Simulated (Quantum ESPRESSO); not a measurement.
# Monolayer ZrBrN: surface electronic structure

How far below the vacuum do the levels of monolayer ZrBrN lie, and where along the normal do they sit?

Program: Quantum ESPRESSO 7.5. Level of theory: DFT, PBEsol, plane waves, ultrasoft GBRV pseudopotentials, scalar-relativistic. Results are calculated unless marked as measured.

This is a report of a sequence of runs, with most program output left out.

## (1) The starting structure

The structure is orthorhombic, space group Pmmn (No. 59). Conventional cell: a = 3.581 Å, b = 4.116 Å, c = 8.701 Å, α = 90.00°, β = 90.00°, γ = 90.00°. Nearest to Zr lie 4 N at 2.12 Å and 2 Br at 2.85 Å. Nearest to Br lie 2 Zr at 2.85 Å. Nearest to N lie 4 Zr at 2.12 Å. Farther neighbours and most contacts between anions are not listed.

## (2) The crystal that the slab is cut from

The crystal itself, as given and without relaxation, is the reference for what the surface changes.

scf.in

```
&control
  calculation = 'scf'
  prefix = 'pes'
  outdir = './tmp'
  pseudo_dir = './pp'
  tprnfor = .true.
  tstress = .true.
/
&system
  ibrav = 0
  nat = 6
  ntyp = 3
  ecutwfc = 40.0
  ecutrho = 200.0
  occupations = 'smearing'
  nbnd = 28
  smearing = 'fd'
  degauss = 0.00147
/
&electrons
  conv_thr = 3.6e-08
  mixing_beta = 0.5
  electron_maxstep = 120
/
ATOMIC_SPECIES
Zr 91.2240 zr_pbesol_v1.uspp.F.UPF
Br 79.9040 br_pbesol_v1.4.uspp.F.UPF
N 14.0070 n_pbesol_v1.2.uspp.F.UPF
CELL_PARAMETERS angstrom
 3.581000000 0.000000000 0.000000000
 0.000000000 4.116000000 0.000000000
 0.000000000 0.000000000 8.701000000
ATOMIC_POSITIONS crystal
Zr 0.500000000 0.000000000 0.905000000
Zr 0.000000000 0.500000000 0.095000000
Br 0.000000000 0.000000000 0.650000000
Br 0.500000000 0.500000000 0.350000000
N 0.000000000 0.000000000 0.035000000
N 0.500000000 0.500000000 0.965000000
K_POINTS automatic
6 6 4 0 0 0
```

Run with:

```bash
OMP_NUM_THREADS=1 mpirun -n 4 pw.x -nk 4 -in scf.in > scf.out
```

It took 24 s on 4 MPI ranks of AMD EPYC 9R14 (Zen 4), shared host.

A gap read on the k-mesh alone can miss the band edges.

Numbers from this step:

```yaml
free_energy: -4356.6581 eV
fermi_energy: 6.887 eV
pressure: -0.58 GPa
gap_on_the_k_mesh: 1.540 eV
```

At this level the gap is 1.54 eV on the k-mesh of the self-consistent run, which can miss the band edges.

## (3) Relaxing the atoms

System of this step: ZrBrN. The cell holds 6 atoms: 2 Br, 2 Zr and 2 N. Its edges and angles: a = 3.581 Å, b = 4.116 Å, c = 21.091 Å, α = 90.0°, β = 90.0°, γ = 90.0°. It derives from ZrBrN. How the cell was made: sheets cut from a layered crystal; 1 sheet. Regions: L1, 1 atom (1 Br); L2, 1 atom (1 Zr); L3, 1 atom (1 N); in, 2 atoms (1 N and 1 Zr); rest, 1 atom (1 Br). Vacuum lies along c.

Levels and vacuum steps follow bond lengths, so the atoms are relaxed first. A dispersion term is on.

relax.in

```
&control
  calculation = 'vc-relax'
  prefix = 'pes'
  outdir = './tmp'
  pseudo_dir = './pp'
  tprnfor = .true.
  nstep = 45
  forc_conv_thr = 0.00117
/
&system
  ibrav = 0
  nat = 6
  ntyp = 3
  ecutwfc = 40.0
  ecutrho = 200.0
  occupations = 'smearing'
  nbnd = 32
  smearing = 'fd'
  degauss = 0.00147
  vdw_corr = 'dft-d3'
  dftd3_version = 4
/
&electrons
  conv_thr = 3.6e-08
  mixing_beta = 0.3
  electron_maxstep = 120
  mixing_mode = 'local-TF'
/
&ions
/
&cell
  cell_dofree = '2Dxy'
/
ATOMIC_SPECIES
Br 79.9040 br_pbesol_v1.4.uspp.F.UPF
Zr 91.2240 zr_pbesol_v1.uspp.F.UPF
N 14.0070 n_pbesol_v1.2.uspp.F.UPF
CELL_PARAMETERS angstrom
 3.581000000 0.000000000 0.000000000
 0.000000000 4.116000000 0.000000000
 0.000000000 0.000000000 21.090700000
ATOMIC_POSITIONS crystal
Br 0.500000000 0.500000000 0.644393026
Zr 0.000000000 0.500000000 0.539192393
N 0.000000000 0.000000000 0.514439303
N 0.500000000 0.500000000 0.485560697
Zr 0.500000000 0.000000000 0.460807607
Br 0.000000000 0.000000000 0.355606974
K_POINTS automatic
6 6 1 0 0 0
```

Run with:

```bash
OMP_NUM_THREADS=1 mpirun -n 4 pw.x -nk 4 -in relax.in > relax.out
```

It took 6.8 min on 4 MPI ranks.

Relaxation path:

```
step  energy less that of the first step (eV)  largest force (eV/Å)  volume (Å³)
   1                                   0.0000                1.7250       310.86
   2                                  -0.1310                0.7160       310.63
   3                                  -0.1857                0.2926       309.00
   4                                  -0.1952                0.2565       307.93
   5                                  -0.2022                0.1508       306.89
   6                                  -0.2063                0.0319       305.53
   7                                  -0.2067                0.0223       305.46
   8                                  -0.2071                0.0161       305.51
   9                                  -0.2074                0.0105       305.66
  10                                  -0.2077                0.0272       305.93
  11                                  -0.2078                0.0305       306.14
  12                                  -0.2079                0.0244       306.32
  13                                  -0.2076                0.0244       306.32
```

```
cell as run  before  after  change
      a (Å)   3.581  3.565  -0.4 %
      b (Å)   4.116  4.074  -1.0 %
```

The atoms that moved most (Å, along periodic axes as changes of fractional coordinates times the final cell, across vacuum about the mean position):

```
atom     dx     dy      dz  length
 Br1  0.000  0.000  -0.091   0.091
 Br6  0.000  0.000   0.091   0.091
 Zr5  0.000  0.000  -0.055   0.055
 Zr2  0.000  0.000   0.055   0.055
  N4  0.000  0.000   0.020   0.020
  N3  0.000  0.000  -0.020   0.020
```

The relaxed structure:

```xyz
6
Lattice="3.5653 0.0000 0.0000 0.0000 4.0737 0.0000 0.0000 0.0000 21.0907" Properties=species:S:1:pos:R:3
Br    1.7827    2.0369   13.4996
Zr    0.0000    2.0369   11.4268
N     0.0000    0.0000   10.8301
N     1.7827    2.0369   10.2606
Zr    1.7827    0.0000    9.6639
Br    0.0000    0.0000    7.5911
```

This step gave:

* free energy: -4358.0047 eV
* Fermi energy: -0.1668 eV
* pressure: -0.007000 GPa
* gap on the k-mesh: 1.793 eV

The relaxation ends with a largest force of 0.024 eV/Å.

## (4) Self-consistent run

The self-consistent run comes first.

scf.in

```
&control
  calculation = 'scf'
  prefix = 'pes'
  outdir = './tmp'
  pseudo_dir = './pp'
  tprnfor = .true.
/
&system
  ibrav = 0
  nat = 6
  ntyp = 3
  ecutwfc = 40.0
  ecutrho = 200.0
  occupations = 'smearing'
  nbnd = 33
  smearing = 'fd'
  degauss = 0.00147
/
&electrons
  conv_thr = 3.6e-08
  mixing_beta = 0.3
  electron_maxstep = 120
  mixing_mode = 'local-TF'
/
ATOMIC_SPECIES
Br 79.9040 br_pbesol_v1.4.uspp.F.UPF
Zr 91.2240 zr_pbesol_v1.uspp.F.UPF
N 14.0070 n_pbesol_v1.2.uspp.F.UPF
CELL_PARAMETERS angstrom
 3.565302880 0.000000000 0.000000000
 0.000000000 4.073706790 0.000000000
 0.000000000 0.000000000 21.090700000
ATOMIC_POSITIONS crystal
Br 0.500000000 0.500000000 0.640075020
Zr 0.000000000 0.500000000 0.541794220
N 0.000000000 0.000000000 0.513503130
N 0.500000000 0.500000000 0.486496870
Zr 0.500000000 0.000000000 0.458205780
Br 0.000000000 0.000000000 0.359924980
K_POINTS automatic
8 6 1 0 0 0
```

Run with:

```bash
OMP_NUM_THREADS=1 mpirun -n 4 pw.x -nk 4 -in scf.in > scf.out
```

Run time: 58 s. Hardware: 4 MPI ranks.

Numbers from this step:

| Item | Value |
| --- | --- |
| free energy | -4356.8367 eV |
| Fermi energy | -0.1052 eV |
| gap on the k-mesh | 1.794 eV |

## (5) Planar potential and vacuum level

pp.x writes the bare plus Hartree potential and average.x takes its planar mean, whose flat part in the vacuum is the vacuum level.

pp.in

```
&inputpp
  prefix = 'pes'
  outdir = './tmp'
  filplot = 'v.dat'
  plot_num = 11
/
```

average.in

```
1
v.dat
1.0
400
3
3.779
```

Run with:

```bash
OMP_NUM_THREADS=1 pp.x -in pp.in > pp.out
OMP_NUM_THREADS=1 average.x < average.in > average.out
```

The job ended after 5.2 s (1 MPI rank).

Numbers from this step:

| Item | Value |
| --- | --- |
| ionisation potential, upper face | 6.356 eV |
| upper vacuum level less the lowest empty level (Kohn–Sham affinity) | 4.562 eV |
| ionisation potential, lower face | 6.356 eV |

From the valence-band maximum. The planar mean, electrostatic potential by z:

z (Å), planar mean, electrostatic potential (eV) and a bar from the least value:
```
      0.0        6.4 ###########################
      0.5        6.4 ###########################
      1.0        6.4 ###########################
      1.5        6.4 ###########################
      2.0        6.4 ###########################
      2.5        6.4 ###########################
      3.0        6.4 ###########################
      3.5        6.4 ###########################
      4.0        6.4 ###########################
      4.5        6.4 ###########################
      5.0        6.3 ###########################
      5.5        6.3 ###########################
      6.0        6.1 ###########################
      6.5        5.2 ##########################
      7.0        1.5 #####################
      7.5        8.1 ##############################
      8.0        1.9 ######################
      8.5        1.3 #####################
      9.0       -2.9 ###############
      9.5      -13.6 ##
     10.0      -14.9 
     10.5      -10.6 ######
     11.0      -14.1 #
     11.5      -14.8 
     12.0       -4.7 #############
     12.5        1.2 #####################
     13.0        0.6 ####################
     13.5        8.4 ##############################
     14.0        1.7 #####################
     14.5        4.8 #########################
     15.0        6.1 ###########################
     15.5        6.3 ###########################
     16.0        6.3 ###########################
     16.5        6.4 ###########################
     17.0        6.4 ###########################
     17.5        6.4 ###########################
     18.0        6.4 ###########################
     18.5        6.4 ###########################
     19.0        6.4 ###########################
     19.5        6.4 ###########################
     20.0        6.4 ###########################
     20.5        6.4 ###########################
     21.0        6.4 ###########################
```

(Part 1 of 3 ends here.)

[Logs are printed without paths, hosts, clocks, repeated set-up lines and the standing remarks that a program may print on its own settings, such as how far it seeks lower states.]

[Hosts, paths, dates, database ids (printed as entryN), source tags and the programs' standing remarks are cut or masked in the printed files.]

[Maps of the electrostatic potential energy from the unnamed code leave out the sawtooth potential of an applied field or a dipole correction, so their vacuum need not be flat; work functions include it.]
